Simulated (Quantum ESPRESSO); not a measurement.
## CaF2 (Fluorite): modes at Γ and the response to a field

Aim: the zone-centre modes of CaF2 (Fluorite).

Calculated with Quantum ESPRESSO 7.5; DFT LDA, scalar-relativistic, plane waves, PseudoDojo norm-conserving pseudopotentials.

**What experiment says.**

“Microwave characterisation of CaF2 at cryogenic temperatures using a dielectric resonator technique” (2012, arxiv:1209.0110) reports for CaF2, fluorite, by TE011 dielectric resonator (Bridgman-grown crystal machined into a cylinder, 81 K): static dielectric constant (real relative permittivity at 29.25 GHz, 81 K) 6.505 ± 0.026 [Microwave value at 29.25 GHz; uncertainty dominated by sample dimensions].

**1. The structure**

The structure is cubic, space group Fm-3m (No. 225). The conventional cell has a = 5.462 Å, b = 5.462 Å, c = 5.462 Å, α = 90.00°, β = 90.00°, γ = 90.00°. Nearest to Ca lie 8 F at 2.37 Å. Nearest to F lie 4 Ca at 2.37 Å. Farther neighbours and most contacts between anions are not listed.

Structure file:

```cif
data_structure
_symmetry_space_group_name_H-M 'P 1'
_symmetry_Int_Tables_number 1
_cell_length_a 3.8622
_cell_length_b 3.8622
_cell_length_c 3.8622
_cell_angle_alpha 60.000
_cell_angle_beta 60.000
_cell_angle_gamma 60.000
_cell_volume 40.74
loop_
_atom_site_label
_atom_site_type_symbol
_atom_site_fract_x
_atom_site_fract_y
_atom_site_fract_z
_atom_site_occupancy
Ca1 Ca 0.00000 0.00000 0.00000 1
F2 F 0.75000 0.75000 0.75000 1
F3 F 0.25000 0.25000 0.25000 1
```

**2. A probe with smearing**

Before anything dear is run, a loose run with smearing shows whether this is a metal and how far the cell is from rest.

File probe.in:

```
&CONTROL
  calculation = 'scf'
  prefix      = 'x'
  outdir      = './tmp'
  pseudo_dir  = './pseudo'
  tprnfor     = .true.
  tstress     = .true.
  verbosity   = 'high'
/
&SYSTEM
  ibrav       = 2
  celldm(1)   = 10.32168409
  nat         = 3
  ntyp        = 2
  ecutwfc     = 92.0
  occupations = 'smearing'
  smearing    = 'gaussian'
  degauss     = 0.01
/
&ELECTRONS
  conv_thr         = 1.0d-07
  mixing_beta      = 0.7
  electron_maxstep = 100
/
ATOMIC_SPECIES
 Ca     40.0780  Ca.upf
 F      18.9984  F.upf
ATOMIC_POSITIONS crystal
 Ca     0.000000000   0.000000000   0.000000000
 F      0.750000000   0.750000000   0.750000000
 F      0.250000000   0.250000000   0.250000000
K_POINTS automatic
 6 6 6 0 0 0
```

On the command line:

```console
OMP_NUM_THREADS=1 mpirun -n 4 pw.x -nk 4 -in probe.in > probe.out
```

The program printed:

```text
[banners, grids, parts of the stress and lines that vanish by symmetry left out]
Program PWSCF v.7.5
     bravais-lattice index     =            2
     lattice parameter (alat)  =      10.3217  a.u.
[...]
kinetic-energy cutoff     =      92.0000  Ry
     charge density cutoff     =     368.0000  Ry
     scf convergence threshold =      1.0E-07
[...]
Exchange-correlation= SLA  PW   NOGX NOGC
                           (   1   4   0   0   0   0   0)
[...]
48 Sym. Ops., with inversion, found
[...]
(     0          1          0      )
                  (     0          0          1      )
[...]
(  0.0000000  1.0000000  0.0000000 )
                  (  0.0000000  0.0000000  1.0000000 )
[...]
(     1          0         -1      )
                  (     0          0         -1      )
[...]
(     0          1         -1      )
                  (     0          1          0      )
[...]
( -1.0000000  0.0000000  0.0000000 )
                  (  0.0000000  1.0000000  0.0000000 )
[...]
number of k points=    16  Gaussian smearing, width (Ry)=  0.0100
[...]
End of self-consistent calculation
[...]
the Fermi energy is     9.3546 ev
!    total energy              =    -176.20079355 Ry
[...]
convergence has been achieved in   8 iterations
[...]
atom    1 type  1   force =     0.00000000    0.00000000    0.00000000
     atom    2 type  2   force =    -0.00000000   -0.00000000    0.00000000
     atom    3 type  2   force =     0.00000000    0.00000000    0.00000000
[...]
Total force =     0.000000     Total SCF correction =     0.000000
[...]
total   stress  (Ry/bohr**3)                   (kbar)     P=      -67.44
[...]
XML data file, charge density, pseudopotentials, collected wavefunctions

   JOB DONE.
```

Elapsed: 5.7 s, on 4 MPI ranks of Arm Neoverse V1, shared host.

This step gave:

```
volume per atom   : 13.58 Å³
pressure          : -6.744 GPa
gap on the k-mesh : 6.947 eV
```

A gap of 6.9 eV opens on this mesh, so the crystal is taken as an insulator; the start stands at -6.7 GPa.

**3. Relaxing the cell and atoms**

The relaxation runs at a cutoff a fifth above that of the response, since stress converges more slowly with the basis than frequencies do. Forces and stress are brought to rest with tight thresholds.

File relax.in:

```
&CONTROL
  calculation   = 'vc-relax'
  prefix        = 'x'
  outdir        = './tmp'
  pseudo_dir    = './pseudo'
  tprnfor       = .true.
  tstress       = .true.
  forc_conv_thr = 2.0d-05
  etot_conv_thr = 1.0d-07
  nstep         = 40
/
&SYSTEM
  ibrav       = 2
  celldm(1)   = 10.32168409
  nat         = 3
  ntyp        = 2
  ecutwfc     = 110
  occupations = 'fixed'
  nbnd        = 14
/
&ELECTRONS
  conv_thr         = 1.0d-11
  mixing_beta      = 0.7
  electron_maxstep = 100
/
&IONS
/
&CELL
  press_conv_thr = 0.2
/
ATOMIC_SPECIES
 Ca     40.0780  Ca.upf
 F      18.9984  F.upf
ATOMIC_POSITIONS crystal
 Ca     0.000000000   0.000000000   0.000000000
 F      0.750000000   0.750000000   0.750000000
 F      0.250000000   0.250000000   0.250000000
K_POINTS automatic
 8 8 8 0 0 0
```

On the command line:

```console
OMP_NUM_THREADS=1 mpirun -n 4 pw.x -nk 4 -in relax.in > relax.out
```

The program printed:

```text
[banners, grids, parts of the stress and lines that vanish by symmetry left out]
[banner, memory and clock lines left out]
Program PWSCF v.7.5

[...]
kinetic-energy cutoff     =     110.0000  Ry
     charge density cutoff     =     440.0000  Ry
     scf convergence threshold =      1.0E-11
[...]
energy convergence thresh.=      1.0E-07
     force convergence thresh. =      2.0E-05
     press convergence thresh. =      2.0E-01
     Exchange-correlation= SLA  PW   NOGX NOGC
                           (   1   4   0   0   0   0   0)
[...]
48 Sym. Ops., with inversion, found
[...]
number of k points=    29
[...]
End of self-consistent calculation
[...]
highest occupied, lowest unoccupied level (ev):     2.9672    9.9147
!    total energy              =    -176.20083701 Ry
[...]
convergence has been achieved in  11 iterations
[...]
atom    1 type  1   force =     0.00000000    0.00000000    0.00000000
     atom    2 type  2   force =     0.00000000    0.00000000    0.00000000
     atom    3 type  2   force =     0.00000000    0.00000000    0.00000000
     Total force =     0.000000     Total SCF correction =     0.000000
[...]
total   stress  (Ry/bohr**3)                   (kbar)     P=      -66.96
[...]
number of bfgs steps    =   0
[...]
CELL_PARAMETERS (alat= 10.32168409)
[...]
ATOMIC_POSITIONS (crystal)
Ca              -0.0000000000        0.0000000000       -0.0000000000
F                0.7500000000        0.7500000000        0.7500000000
F                0.2500000000        0.2500000000        0.2500000000
[...]
New effective cutoffs (rho, wfc):  450.04  112.53
[...]
End of self-consistent calculation
[...]
highest occupied, lowest unoccupied level (ev):     3.3072   10.4599
!    total energy              =    -176.20426459 Ry
[...]
convergence has been achieved in   7 iterations
[...]
atom    1 type  1   force =    -0.00000000    0.00000000   -0.00000000
     atom    2 type  2   force =    -0.00000000   -0.00000000    0.00000000
     atom    3 type  2   force =     0.00000000    0.00000000    0.00000000
     Total force =     0.000000     Total SCF correction =     0.000000
[...]
total   stress  (Ry/bohr**3)                   (kbar)     P=      -40.85
[...]
number of bfgs steps    =   1
[...]
CELL_PARAMETERS (alat= 10.32168409)
[...]
ATOMIC_POSITIONS (crystal)
Ca              -0.0000000000        0.0000000000        0.0000000000
[...]
New effective cutoffs (rho, wfc):  465.74  116.46
[...]
End of self-consistent calculation
[...]
highest occupied, lowest unoccupied level (ev):     3.8426   11.3135
!    total energy              =    -176.20589227 Ry
[...]
convergence has been achieved in   9 iterations
[...]
atom    1 type  1   force =    -0.00000000    0.00000000   -0.00000000
     atom    2 type  2   force =     0.00000000    0.00000000   -0.00000000
     atom    3 type  2   force =    -0.00000000   -0.00000000    0.00000000
     Total force =     0.000000     Total SCF correction =     0.000000
[...]
total   stress  (Ry/bohr**3)                   (kbar)     P=        7.21
[...]
number of bfgs steps    =   2
[...]
CELL_PARAMETERS (alat= 10.32168409)
[...]
ATOMIC_POSITIONS (crystal)
[...]
New effective cutoffs (rho, wfc):  463.40  115.87
[...]
End of self-consistent calculation
[...]
highest occupied, lowest unoccupied level (ev):     3.7620   11.1853
!    total energy              =    -176.20593506 Ry
[...]
convergence has been achieved in   8 iterations
[...]
atom    1 type  1   force =     0.00000000    0.00000000   -0.00000000
     atom    2 type  2   force =    -0.00000000   -0.00000000    0.00000000
     atom    3 type  2   force =     0.00000000    0.00000000   -0.00000000
     Total force =     0.000000     Total SCF correction =     0.000000
[...]
total   stress  (Ry/bohr**3)                   (kbar)     P=       -0.58
[...]
number of bfgs steps    =   3
[...]
CELL_PARAMETERS (alat= 10.32168409)
[...]
ATOMIC_POSITIONS (crystal)
[...]
New effective cutoffs (rho, wfc):  463.57  115.92
[...]
End of self-consistent calculation
[...]
highest occupied, lowest unoccupied level (ev):     3.7680   11.1949
!    total energy              =    -176.20593534 Ry
[...]
convergence has been achieved in   5 iterations
[...]
atom    1 type  1   force =     0.00000000    0.00000000    0.00000000
     atom    2 type  2   force =     0.00000000    0.00000000   -0.00000000
     atom    3 type  2   force =    -0.00000000   -0.00000000    0.00000000
     Total force =     0.000000     Total SCF correction =     0.000000
[...]
total   stress  (Ry/bohr**3)                   (kbar)     P=       -0.01
[...]
number of bfgs steps    =   4
[...]
small trust_radius: resetting bfgs history
[...]
CELL_PARAMETERS (alat= 10.32168409)
[...]
ATOMIC_POSITIONS (crystal)
[...]
New effective cutoffs (rho, wfc):  463.57  115.92
[...]
End of self-consistent calculation
[...]
highest occupied, lowest unoccupied level (ev):     3.7680   11.1949
!    total energy              =    -176.20593534 Ry
[...]
convergence has been achieved in   2 iterations
[...]
atom    1 type  1   force =     0.00000000    0.00000000   -0.00000000
     atom    2 type  2   force =     0.00000000   -0.00000000    0.00000000
     atom    3 type  2   force =     0.00000000    0.00000000   -0.00000000
     Total force =     0.000000     Total SCF correction =     0.000000
[...]
total   stress  (Ry/bohr**3)                   (kbar)     P=       -0.00
[...]
bfgs converged in   6 scf cycles and   5 bfgs steps
[...]
End of BFGS Geometry Optimization
     Final enthalpy           =    -176.2059353419 Ry
     File ./tmp/x.bfgs deleted, as requested
[...]
CELL_PARAMETERS (alat= 10.32168409)
[...]
ATOMIC_POSITIONS (crystal)
[...]
F                0.7500000000        0.7500000000        0.7500000000
F                0.2500000000        0.2500000000        0.2500000000
[...]
Final scf calculation at the relaxed structure.
[...]
kinetic-energy cutoff     =     110.0000  Ry
     charge density cutoff     =     440.0000  Ry
     scf convergence threshold =      1.0E-13
[...]
press convergence thresh. =      2.0E-01
     Exchange-correlation= SLA  PW   NOGX NOGC
                           (   1   4   0   0   0   0   0)
[...]
48 Sym. Ops., with inversion, found
[...]
number of k points=    29
[...]
c_bands:  1 eigenvalues not converged
     c_bands:  1 eigenvalues not converged
     c_bands:  1 eigenvalues not converged
     c_bands:  1 eigenvalues not converged
     c_bands:  1 eigenvalues not converged
     c_bands:  2 eigenvalues not converged
[...]
End of self-consistent calculation
[...]
highest occupied, lowest unoccupied level (ev):     3.7680   11.1949
!    total energy              =    -176.20593333 Ry
[...]
convergence has been achieved in  14 iterations
[...]
atom    1 type  1   force =     0.00000000    0.00000000    0.00000000
     atom    2 type  2   force =     0.00000000   -0.00000000    0.00000000
     atom    3 type  2   force =    -0.00000000    0.00000000   -0.00000000
     Total force =     0.000000     Total SCF correction =     0.000000
[...]
total   stress  (Ry/bohr**3)                   (kbar)     P=        0.02
[...]
XML data file, charge density, pseudopotentials, collected wavefunctions
```

The job ended after 83 s (4 MPI ranks; 5.5 min of CPU time).

Relaxation path:

```
step  energy less that of the first step (eV)  largest force (eV/Å)  pressure (GPa)  volume (Å³)
   1                                   0.0000                0.0000           -6.70        40.74
   2                                  -0.0466                0.0000           -4.08        39.36
   3                                  -0.0688                0.0000            0.72        37.39
   4                                  -0.0694                0.0000           -0.06        37.67
   5                                  -0.0694                0.0000            0.00        37.65
   6                                  -0.0694                0.0000            0.00        37.65
   7                                  -0.0693                0.0000            0.00        37.65
```

```
conventional cell, symmetrised  before  after  change
                         a (Å)   5.462  5.320  -2.6 %
                         b (Å)   5.462  5.320  -2.6 %
                         c (Å)   5.462  5.320  -2.6 %
              volume (Å³/atom)   13.58  12.55  -7.6 %
```

The relaxed structure:

```
CELL_PARAMETERS angstrom
-2.66021 0.00000 2.66021
0.00000 2.66021 2.66021
-2.66021 2.66021 0.00000
ATOMIC_POSITIONS crystal
Ca 0.00000 0.00000 0.00000
F 0.75000 0.75000 0.75000
F 0.25000 0.25000 0.25000
```

The last row of the table of steps is pw.x's closing run on a basis chosen anew for the final cell, so its energy can jump.

Numbers from this step:

```
volume per atom   : 12.55 Å³
pressure          : 0.002 GPa
gap on the k-mesh : 7.427 eV
```

The volume changes by -7.6 % from the cell with which this run began.

**4. Self-consistent run for the response**

The response is built on this ground state, so it is converged far tighter than an energy would need. With a gap, occupations are fixed, which also allows the response to an electric field.

File scf.in:

```
&CONTROL
  calculation = 'scf'
  prefix      = 'x'
  outdir      = './tmp'
  pseudo_dir  = './pseudo'
  tprnfor     = .true.
  tstress     = .true.
/
&SYSTEM
  ibrav       = 2
  celldm(1)   = 10.054155
  nat         = 3
  ntyp        = 2
  ecutwfc     = 92.0
  occupations = 'fixed'
  nbnd        = 14
/
&ELECTRONS
  conv_thr         = 1.0d-12
  mixing_beta      = 0.7
  electron_maxstep = 100
/
ATOMIC_SPECIES
 Ca     40.0780  Ca.upf
 F      18.9984  F.upf
ATOMIC_POSITIONS crystal
 Ca     0.000000000   0.000000000   0.000000000
 F      0.750000000   0.750000000   0.750000000
 F      0.250000000   0.250000000   0.250000000
K_POINTS automatic
 8 8 8 0 0 0
```

On the command line:

```console
OMP_NUM_THREADS=1 mpirun -n 4 pw.x -nk 4 -in scf.in > scf.out
```

The program printed:

```text
[banners, grids, parts of the stress and lines that vanish by symmetry left out]
[banner, memory and clock lines left out]
Program PWSCF v.7.5

[...]
kinetic-energy cutoff     =      92.0000  Ry
     charge density cutoff     =     368.0000  Ry
     scf convergence threshold =      1.0E-12
[...]
Exchange-correlation= SLA  PW   NOGX NOGC
                           (   1   4   0   0   0   0   0)
[...]
48 Sym. Ops., with inversion, found
[...]
number of k points=    29
[...]
End of self-consistent calculation
[...]
highest occupied, lowest unoccupied level (ev):     3.7680   11.1949
!    total energy              =    -176.20588966 Ry
[...]
convergence has been achieved in  14 iterations
[...]
atom    1 type  1   force =     0.00000000    0.00000000    0.00000000
     atom    2 type  2   force =    -0.00000000   -0.00000000    0.00000000
     atom    3 type  2   force =     0.00000000    0.00000000    0.00000000
     Total force =     0.000000     Total SCF correction =     0.000000
[...]
total   stress  (Ry/bohr**3)                   (kbar)     P=       -0.09
[...]
XML data file, charge density, pseudopotentials, collected wavefunctions
```

Run time: 14 s. Hardware: 4 MPI ranks; 57 s of CPU time.

Read from the output:

| Quantity | Value |
| --- | --- |
| pressure | -0.009 GPa |

The cell stands at -0.009 GPa, close enough for phonons.

[end of part 1 of 4]

[Host names and launcher messages were left out of these logs when they were recorded.]

[Logs are printed without paths, hosts, clocks, repeated set-up lines and the standing remarks that a program may print on its own settings, such as how far it seeks lower states.]

[Hosts, paths, dates, database ids (printed as entryN), source tags and the programs' standing remarks are cut or masked in the printed files.]
